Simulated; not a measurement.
# Strain and the band edges of SnO2

Aim: how do the band edges of SnO2 move and split under small strains? The cell was relaxed beforehand at this level; its volume lies 0.5 % over that of the starting entry.

Program: an electronic-structure code. Level of theory: DFT PBEsol, scalar-relativistic, plane waves, PAW; PAW set soft_1. Results are calculated unless marked as measured.

## Step 1: Set-up

The structure is tetragonal, space group I4_1/amd (No. 141). The conventional cell has a = 4.010 Å, b = 4.010 Å, c = 10.249 Å, α = 90.00°, β = 90.00°, γ = 90.00°. Nearest to Sn lie 6 O at 2.06 to 2.08 Å. O has 3 Sn at 2.06 to 2.08 Å nearest. Farther neighbours and most contacts between anions are not listed.

## Step 2: Tighter thresholds

The runs that follow take small differences, which need a base closer to rest than an ordinary relaxation gives.

input.yaml reads:

```yaml
crystal:
  lattice:
    - [-2.0051639893, 2.0051639893, 5.1244956413]
    - [2.0051639893, -2.0051639893, 5.1244956413]
    - [2.0051639893, 2.0051639893, -5.1244956413]
  atoms:
    - { symbol: Sn, position: [0.75, 0.25, 0.5] }
    - { symbol: Sn, position: [0.0, 0.0, 0.0] }
    - { symbol: O, position: [0.7971307345, 0.7971307345, 0.0] }
    - { symbol: O, position: [0.9528692655, 0.4528692655, 0.5] }
    - { symbol: O, position: [0.2028692655, 0.2028692655, 0.0] }
    - { symbol: O, position: [0.5471307345, 0.0471307345, 0.5] }
kpoints:
  mp_grid: { grid: [8, 8, 8] }
hamiltonian:
  xc: pbesol
  pseudopotentials: { kind: paw, paw: { folder: soft_1 }, xc_functional: pbe }
scf:
  occupations: { method: fixed }
output:
  forces: true
  stress: true
  eigenvalues: true
basis:
  ecutwfc: 600.0
relax:
  adjacent_minimum: "off"
  f_tol: 0.001
  max_steps: 60
  cell: { stress_tol: 0.01 }
```

On the command line:

```console
> dft run input.yaml --threads 4 --pin off --max-ram 16384MiB --backend cpu --events-out ev --progress --plain --runs-dir out
```

Numbers of over 12 decimals in the logs are rounded to 6 here.

The program printed:

```text
[...]
cell:  # Å, volume = 82.4129 Å³
    - [-2.005632, 2.005632, 5.121922]
    - [2.005632, -2.005632, 5.121922]
    - [2.005632, 2.005632, -5.121922]
  atoms:
    - { symbol: Sn, position: [0.750000, 0.250000, 0.500000] }
    - { symbol: Sn, position: [0, 0, 0] }
    - { symbol: O, position: [0.797066, 0.797066, 0] }
    - { symbol: O, position: [0.952934, 0.452934, 0.500000] }
    - { symbol: O, position: [0.202934, 0.202934, 0] }
    - { symbol: O, position: [0.547066, 0.047066, 0.500000] }
[key lines of the parts left out:]
SCF converged after 6 iterations
Free energy (F): -14142.808323 eV
Fermi energy:    6.829542 eV
P = ⅓ Tr σ = 0.0029 GPa (0.029 kbar)
```

Run time: 18 s. Hardware: 4 threads of Arm Neoverse V1, shared host; peak memory 0.56 GiB.

Little changed from the start: no atom moved by 0.005 Å and no cell edge by 0.1 %.

Numbers from this step:

- free energy: -14142.8083 eV
- pressure: 0.002915 GPa
- energy per atom: -2357.1347 eV
- volume per atom: 13.74 Å³/atom
- VBM k: 0.25, 0.25, 0.25
- CBM k: 0, 0, 0
- gap on the ground-state mesh: 1.545 eV
- direct gap on the ground-state mesh: 1.915 eV

## Step 3: Curvature at the band edges

The curvature is taken from levels at small steps around each extremum, in 13 directions and at two step lengths.

input.yaml reads:

```yaml
crystal:
  lattice:
    - [-2.0056318197, 2.0056318197, 5.1219220373]
    - [2.0056318197, -2.0056318197, 5.1219220373]
    - [2.0056318197, 2.0056318197, -5.1219220373]
  atoms:
    - { symbol: Sn, position: [0.75, 0.25, 0.5] }
    - { symbol: Sn, position: [0.0, 0.0, 0.0] }
    - { symbol: O, position: [0.7970657986, 0.7970657986, 0.0] }
    - { symbol: O, position: [0.9529342014, 0.4529342014, 0.5] }
    - { symbol: O, position: [0.2029342014, 0.2029342014, 0.0] }
    - { symbol: O, position: [0.5470657986, 0.0470657986, 0.5] }
kpoints:
  mp_grid: { grid: [8, 8, 8] }
hamiltonian:
  xc: pbesol
  pseudopotentials: { kind: paw, paw: { folder: soft_1 }, xc_functional: pbe }
scf:
  occupations: { method: gaussian, width: 0.01 }
  n_extra_bands: 12
output:
  eigenvalues: true
  eigenstates:
    kpoints:
      - [0.0, 0.0, 0.0]
      - [-0.00255365, 0.00255365, 0.00255365]
      - [0.00255365, -0.00255365, 0.00255365]
      - [0.006521434, 0.006521434, -0.006521434]
      - [0.0, 0.0, 0.003611406]
      - [-0.003611406, 0.003611406, 0.0]
      - [0.002805647, 0.006417053, -0.002805647]
      - [-0.006417053, -0.002805647, 0.006417053]
      [... 151 more points cut here ...]
basis:
  ecutwfc: 600.0
checkpoint:
  read: start.run
  write: ck
  compress: false
  write_wavefunctions: false
  write_every: 100000
```

The program printed:

```text
Warning: checkpoint.read: basis.xc_grid differs: saved 2, current 1 (points along each axis for each point of the dense box; where the key is left out runs that use forces, runs that use the stress, dielectric runs by a finite field, finite-displacement phonons, runs of phonons.displacement_patterns under a GGA or a meta-GGA, phonons by method: dfpt, dielectric runs by the response, runs on support functions, runs on [...]
[...]
--- Band table (eV; the first three rows and the last of 59) ---
  k-point 0: bands = [... 22 lower, 6.1763, 6.1763, 6.4602, 6.4602, 8.3749, 12.3437, 16.0725, 16.5727, ... 8 higher]
  k-point 1: bands = [... 22 lower, 5.7167, 6.2160, 6.2350, 6.5410, 9.3432, 12.4508, 16.3396, 16.5172, ... 8 higher]
  k-point 2: bands = [... 22 lower, 5.6886, 6.0158, 6.3061, 6.7036, 11.0390, 12.8616, 15.8278, 16.0622, ... 8 higher]
  k-point 58: bands = [... 22 lower, 5.8156, 5.8156, 6.5613, 6.5613, 11.0338, 11.0338, 14.4010, 14.4010, ... 8 higher]
[key lines of the parts left out:]
SCF converged after 2 iterations
Free energy (F): -14142.808371 eV
Fermi energy:    7.602248 eV
```

The job ended after 13 s (4 threads; peak memory 0.64 GiB).

Numbers from this step:

| Item | Value |
| --- | --- |
| free energy | -14142.8084 eV |
| gap | 1.541 eV |
| least direct gap at the extrema | 1.915 eV |

Principal masses from central differences at 0.008 and 0.03 1/Å; none where several bands meet, where no mass tensor could be fitted or where the gap at the point is too small for a parabola. Band extrema:

```tsv
band	point	k1	k2	k3	valleys in the zone	degeneracy	E - E_VBM (eV)	direct gap there (eV)	m1 (m_e)	m2 (m_e)	m3 (m_e)	DOS mass of one valley (m_e)	conductivity mass (m_e)	non-parabolicity (1/eV)
conduction	Γ	0	0	0	1	1	1.541	1.915	0.202	0.225	0.225	0.217	0.217	-
valence	(0.17,0.17,0.28)	0.1667	0.1667	0.28	8	1	0	6.748	2.29	2.67	21.3	5.07	3.5	-
valence	P	0.25	0.25	0.25	2	2	-0.0042	7.152	-	-	-	-	-	-
```

The refined gap is 1.541 eV, 4 meV under the value on the ground-state mesh, which misses an extremum.

## Step 4: Strained cell: uniform, +0.5 %

Uniform scaling of the cell gives the volume potentials and the stiffness against it.

The cell differs from the one that the last finished run ended in (a 5.855 → 5.884 Å, b 5.855 → 5.884 Å, c 5.855 → 5.884 Å).

input.yaml reads:

```yaml
crystal:
  lattice:
    - [-2.0156599788, 2.0156599788, 5.1475316475]
    - [2.0156599788, -2.0156599788, 5.1475316475]
    - [2.0156599788, 2.0156599788, -5.1475316475]
  atoms:
    - { symbol: Sn, position: [0.75, 0.25, 0.5] }
    - { symbol: Sn, position: [0.0, 0.0, 0.0] }
    - { symbol: O, position: [0.7970657986, 0.7970657986, 0.0] }
    - { symbol: O, position: [0.9529342014, 0.4529342014, 0.5] }
    - { symbol: O, position: [0.2029342014, 0.2029342014, 0.0] }
    - { symbol: O, position: [0.5470657986, 0.0470657986, 0.5] }
kpoints:
  mp_grid: { grid: [6, 6, 6] }
hamiltonian:
  xc: pbesol
  pseudopotentials: { kind: paw, paw: { folder: soft_1 }, xc_functional: pbe }
scf:
  occupations: { method: gaussian, width: 0.01 }
  n_extra_bands: 8
output:
  forces: true
  stress: true
  eigenvalues: true
  eigenstates:
    kpoints:
      - [0.0, 0.0, 0.0]
      - [0.386576608, 0.280019696, 0.166701848]
      - [-0.166701848, -0.166701848, -0.280019696]
      - [-0.166701848, -0.166701848, -0.386576608]
      - [0.280019696, 0.386576608, 0.166701848]
  write_potential: true
  volumetric_format: npy
basis:
  ecutwfc: 600.0
relax:
  adjacent_minimum: "off"
  f_tol: 0.002
  max_steps: 30
```

The program printed:

```text
[...]
--- Relaxed structure (4 steps of the walk, 4 accepted, 0 SCFs on fresh bases) ---
  F+E_penalty+E_count = -14142.79959846 eV   max|allowed force component| = 2.189e-4 eV/Å
  atoms:
    - { symbol: Sn, position: [0.750000, 0.25, 0.500000] }
    - { symbol: Sn, position: [0, 0, 0] }
    - { symbol: O, position: [0.797677, 0.797677, 0] }
    - { symbol: O, position: [0.952323, 0.452323, 0.5] }
    - { symbol: O, position: [0.202323, 0.202323, 0] }
    - { symbol: O, position: [0.547677, 0.047677, 0.5] }
[key lines of the parts left out:]
SCF converged after 3 iterations
Free energy (F): -14142.799598 eV
Fermi energy:    7.334264 eV
P = ⅓ Tr σ = -2.2030 GPa (-22.030 kbar)
```

The job ended after 10 s (4 threads; peak memory 0.53 GiB; 38 s of CPU time).

Step by step:

```tsv
step	energy less that of the first step (eV)	largest force component (eV/Å)
1	0.0000	0.0907
2	-0.0010	0.0268
3	-0.0011	0.0002
4	-0.0011	0.0002
```

The run keeps the 16 symmetry operations that it works with, so distortions that break them were not tested.

Final coordinates:

```xyz
6
Lattice="-2.0157 2.0157 5.1475 2.0157 -2.0157 5.1475 2.0157 2.0157 -5.1475" Properties=species:S:1:pos:R:3 pbc="T T T"
Sn    0.0000    2.0157    2.5738
Sn    0.0000    0.0000    0.0000
O     0.0000    0.0000    8.2121
O     0.0000    2.0157    4.6567
O     0.0000    0.0000    2.0829
O     0.0000    2.0157    0.4908
```

From the run's Fermi level; bands 1 to 26 are filled. Levels at the listed points:

```tsv
k1	k2	k3	band 24 (eV)	band 25 (eV)	band 26 (eV)	band 27 (eV)	band 28 (eV)	band 29 (eV)
0	0	0	-1.341	-1.049	-1.049	0.7166	4.71	8.486
0.3866	0.28	0.1667	-1.272	-0.7818	-0.6996	5.896	6.258	6.999
-0.1667	-0.1667	-0.28	-1.272	-0.7818	-0.6996	5.896	6.258	6.999
-0.1667	-0.1667	-0.3866	-1.272	-0.7818	-0.6996	5.896	6.258	6.999
0.28	0.3866	0.1667	-1.272	-0.7818	-0.6996	5.896	6.258	6.999
```

The pressure is -2.20 GPa.

First to last step the energy falls by 0.001 eV; the largest move, 0.006 Å, is that of O5 and 3 other atoms alike.

## Step 5: Strained cell: uniform, -0.5 %

The same strain reversed: the difference of the two runs gives the linear term.

The cell differs from the one that the last finished run ended in (a 5.884 → 5.826 Å, b 5.884 → 5.826 Å, c 5.884 → 5.826 Å).

Changes to input.yaml since step 4:

```diff
@@ -2,5 +2,5 @@
   lattice:
-    - [-2.0156599788, 2.0156599788, 5.1475316475]
-    - [2.0156599788, -2.0156599788, 5.1475316475]
-    - [2.0156599788, 2.0156599788, -5.1475316475]
+    - [-1.9956036606, 1.9956036606, 5.0963124272]
+    - [1.9956036606, -1.9956036606, 5.0963124272]
+    - [1.9956036606, 1.9956036606, -5.0963124272]
   atoms:
```

The program printed:

```text
[...]
Crystal: 6 atoms, lattice volume = 81.183 Å³
Basis set: ecut = 600 eV, 2701 PW (Γ), exchange–correlation on 96×96×96 points (8 copies of the dense FFT grid, shifted against one another)
Bands: 34, of which v1, the nominal top of the filled ones, is band 26 counted from 1 (25 counted from 0)
Symmetry: 16 space group operations
[...]
--- Relaxed structure (4 steps of the walk, 4 accepted, 0 SCFs on fresh bases) ---
  F+E_penalty+E_count = -14142.79924863 eV   max|allowed force component| = 2.310e-4 eV/Å
  atoms:
    - { symbol: Sn, position: [0.75, 0.250000, 0.5] }
    - { symbol: Sn, position: [0, 0, 0] }
    - { symbol: O, position: [0.796453, 0.796453, 0] }
    - { symbol: O, position: [0.953547, 0.453547, 0.5] }
    - { symbol: O, position: [0.203547, 0.203547, 0] }
    - { symbol: O, position: [0.546453, 0.046453, 0.500000] }
[key lines of the parts left out:]
SCF converged after 3 iterations
Free energy (F): -14142.799249 eV
Fermi energy:    7.864492 eV
P = ⅓ Tr σ = 2.3844 GPa (23.844 kbar)
```

Elapsed: 10 s, on 4 threads; peak memory 0.53 GiB.

Step by step:

```tsv
step	energy less that of the first step (eV)	largest force component (eV/Å)
1	0.0000	0.0965
2	-0.0011	0.0299
3	-0.0012	0.0002
4	-0.0012	0.0002
```

Forces are held to the 16 operations that the run works with; a distortion that breaks them can't arise in this run.

Final coordinates:

```xyz
6
Lattice="-1.9956 1.9956 5.0963 1.9956 -1.9956 5.0963 1.9956 1.9956 -5.0963" Properties=species:S:1:pos:R:3 pbc="T T T"
Sn    0.0000    1.9956    2.5482
Sn    0.0000    0.0000    0.0000
O     0.0000    0.0000    8.1179
O     0.0000    1.9956    4.6228
O     0.0000    0.0000    2.0747
O     0.0000    1.9956    0.4735
```

From the run's Fermi level; bands 1 to 26 are filled. Levels at the listed points:

```tsv
k1	k2	k3	band 24 (eV)	band 25 (eV)	band 26 (eV)	band 27 (eV)	band 28 (eV)	band 29 (eV)
0	0	0	-1.502	-1.226	-1.226	0.8418	4.785	8.466
0.3866	0.28	0.1667	-1.383	-0.9073	-0.8275	6.074	6.472	7.081
-0.1667	-0.1667	-0.28	-1.383	-0.9073	-0.8275	6.074	6.472	7.081
-0.1667	-0.1667	-0.3866	-1.383	-0.9073	-0.8275	6.074	6.472	7.081
0.28	0.3866	0.1667	-1.383	-0.9073	-0.8275	6.074	6.472	7.081
```

The pressure is 2.38 GPa.

## Step 6: Strained cell: along x, +0.5 %

A stretch along x gives the potentials and stresses for that axis.

The cell differs from the one that the last finished run ended in (a 5.826 → 5.858 Å, b 5.826 → 5.858 Å, c 5.826 → 5.858 Å).

Changes to input.yaml since step 5:

```diff
@@ -2,5 +2,5 @@
   lattice:
-    - [-1.9956036606, 1.9956036606, 5.0963124272]
-    - [1.9956036606, -1.9956036606, 5.0963124272]
-    - [1.9956036606, 1.9956036606, -5.0963124272]
+    - [-2.0156599788, 2.0056318197, 5.1219220373]
+    - [2.0156599788, -2.0056318197, 5.1219220373]
+    - [2.0156599788, 2.0056318197, -5.1219220373]
   atoms:
```

The program printed:

```text
[...]
Crystal: 6 atoms, lattice volume = 82.825 Å³
Basis set: ecut = 600 eV, 2741 PW (Γ), exchange–correlation on 96×96×96 points (8 copies of the dense FFT grid, shifted against one another)
Bands: 34, of which v1, the nominal top of the filled ones, is band 26 counted from 1 (25 counted from 0)
Symmetry: 8 space group operations
[...]
F+E_penalty+E_count = -14142.80642141 eV   max|allowed force component| = 8.454e-5 eV/Å
  atoms:
    - { symbol: Sn, position: [0.750309, 0.250309, 0.500000] }
    - { symbol: Sn, position: [-0.000309026, -0.000309026, 0] }
    - { symbol: O, position: [0.797005, 0.797005, 0] }
    - { symbol: O, position: [0.952995, 0.452995, 0.500000] }
    - { symbol: O, position: [0.202840, 0.202840, 0] }
    - { symbol: O, position: [0.547160, 0.047160, 0.500000] }
[key lines of the parts left out:]
SCF converged after 4 iterations
Free energy (F): -14142.806421 eV
Fermi energy:    7.510448 eV
P = ⅓ Tr σ = -0.7738 GPa (-7.738 kbar)
```

It took 16 s on 4 threads; peak memory 0.57 GiB; 62 s of CPU time.

Hardly anything moved in the relaxation; the energy changed by under 0.2 meV an atom.

From the run's Fermi level; bands 1 to 26 are filled. Levels at the listed points:

```tsv
k1	k2	k3	band 24 (eV)	band 25 (eV)	band 26 (eV)	band 27 (eV)	band 28 (eV)	band 29 (eV)
0	0	0	-1.389	-1.121	-1.103	0.7584	4.725	8.484
0.3866	0.28	0.1667	-1.316	-0.8245	-0.7424	5.951	6.327	7.016
-0.1667	-0.1667	-0.28	-1.316	-0.8245	-0.7424	5.951	6.327	7.016
-0.1667	-0.1667	-0.3866	-1.316	-0.8245	-0.7424	5.951	6.327	7.016
0.28	0.3866	0.1667	-1.316	-0.8245	-0.7424	5.951	6.327	7.016
```

## Step 7: Strained cell: along x, -0.5 %

The same strain reversed: the difference of the two runs gives the linear term.

Changes to input.yaml since step 6:

```diff
@@ -2,5 +2,5 @@
   lattice:
-    - [-2.0156599788, 2.0056318197, 5.1219220373]
-    - [2.0156599788, -2.0056318197, 5.1219220373]
-    - [2.0156599788, 2.0056318197, -5.1219220373]
+    - [-1.9956036606, 2.0056318197, 5.1219220373]
+    - [1.9956036606, -2.0056318197, 5.1219220373]
+    - [1.9956036606, 2.0056318197, -5.1219220373]
   atoms:
```

The program printed:

```text
[...]
Crystal: 6 atoms, lattice volume = 82.001 Å³
Basis set: ecut = 600 eV, 2727 PW (Γ), exchange–correlation on 96×96×96 points (8 copies of the dense FFT grid, shifted against one another)
Bands: 34, of which v1, the nominal top of the filled ones, is band 26 counted from 1 (25 counted from 0)
Symmetry: 8 space group operations
[...]
F+E_penalty+E_count = -14142.80636792 eV   max|allowed force component| = 9.398e-5 eV/Å
  atoms:
    - { symbol: Sn, position: [0.749682, 0.249682, 0.500000] }
    - { symbol: Sn, position: [0.000318155, 0.000318155, 0] }
    - { symbol: O, position: [0.797130, 0.797130, 0] }
    - { symbol: O, position: [0.952870, 0.452870, 0.500000] }
    - { symbol: O, position: [0.203036, 0.203036, 0] }
    - { symbol: O, position: [0.546964, 0.046964, 0.500000] }
[key lines of the parts left out:]
SCF converged after 4 iterations
Free energy (F): -14142.806368 eV
Fermi energy:    7.683654 eV
P = ⅓ Tr σ = 0.8113 GPa (8.113 kbar)
```

It took 16 s on 4 threads; peak memory 0.57 GiB.

No atom moved by 0.005 Å in the relaxation.

From the run's Fermi level; bands 1 to 26 are filled. Levels at the listed points:

```tsv
k1	k2	k3	band 24 (eV)	band 25 (eV)	band 26 (eV)	band 27 (eV)	band 28 (eV)	band 29 (eV)
0	0	0	-1.438	-1.169	-1.152	0.7989	4.769	8.468
0.3866	0.28	0.1667	-1.339	-0.8635	-0.7836	6.02	6.405	7.061
-0.1667	-0.1667	-0.28	-1.339	-0.8635	-0.7836	6.02	6.405	7.061
-0.1667	-0.1667	-0.3866	-1.339	-0.8635	-0.7836	6.02	6.405	7.061
0.28	0.3866	0.1667	-1.339	-0.8635	-0.7836	6.02	6.405	7.061
```

## Step 8: Strained cell: along z, +0.5 %

A stretch along z gives the potentials and stresses for that axis.

The cell differs from the one that the last finished run ended in (a 5.851 → 5.877 Å, b 5.851 → 5.877 Å, c 5.851 → 5.877 Å).

Changes to input.yaml since step 7:

```diff
@@ -2,5 +2,5 @@
   lattice:
-    - [-1.9956036606, 2.0056318197, 5.1219220373]
-    - [1.9956036606, -2.0056318197, 5.1219220373]
-    - [1.9956036606, 2.0056318197, -5.1219220373]
+    - [-2.0056318197, 2.0056318197, 5.1475316475]
+    - [2.0056318197, -2.0056318197, 5.1475316475]
+    - [2.0056318197, 2.0056318197, -5.1475316475]
   atoms:
```

The program printed:

```text
[...]
Crystal: 6 atoms, lattice volume = 82.825 Å³
Basis set: ecut = 600 eV, 2745 PW (Γ), exchange–correlation on 96×96×96 points (8 copies of the dense FFT grid, shifted against one another)
Bands: 34, of which v1, the nominal top of the filled ones, is band 26 counted from 1 (25 counted from 0)
Symmetry: 16 space group operations
[...]
--- Relaxed structure (4 steps of the walk, 4 accepted, 0 SCFs on fresh bases) ---
  F+E_penalty+E_count = -14142.80699693 eV   max|allowed force component| = 1.953e-4 eV/Å
  atoms:
    - { symbol: Sn, position: [0.75, 0.250000, 0.500000] }
    - { symbol: Sn, position: [0, 0, 0] }
    - { symbol: O, position: [0.797632, 0.797632, 0] }
    - { symbol: O, position: [0.952368, 0.452368, 0.500000] }
    - { symbol: O, position: [0.202368, 0.202368, 0] }
    - { symbol: O, position: [0.547632, 0.047632, 0.500000] }
[key lines of the parts left out:]
SCF converged after 3 iterations
Free energy (F): -14142.806997 eV
Fermi energy:    7.504854 eV
P = ⅓ Tr σ = -0.7014 GPa (-7.014 kbar)
```

Wall time 9.8 s (4 threads); peak memory 0.53 GiB; 37 s of CPU time.

From the run's Fermi level; bands 1 to 26 are filled. Levels at the listed points:

```tsv
k1	k2	k3	band 24 (eV)	band 25 (eV)	band 26 (eV)	band 27 (eV)	band 28 (eV)	band 29 (eV)
0	0	0	-1.389	-1.096	-1.096	0.756	4.753	8.47
0.3866	0.28	0.1667	-1.295	-0.8197	-0.7397	5.965	6.337	7.043
-0.1667	-0.1667	-0.28	-1.295	-0.8197	-0.7397	5.965	6.337	7.043
-0.1667	-0.1667	-0.3866	-1.295	-0.8197	-0.7397	5.965	6.337	7.043
0.28	0.3866	0.1667	-1.295	-0.8197	-0.7397	5.965	6.337	7.043
```

(Part 1 of 2 ends here.)

[Launcher and loader lines and one remark on files are left out of these logs.]

[Logs are printed without paths, hosts, clocks, repeated set-up lines and the standing remarks that a program may print on its own settings, such as how far it seeks lower states.]

[Hosts, paths, dates, database ids (printed as entryN), source tags and the programs' standing remarks are cut or masked in the printed files.]
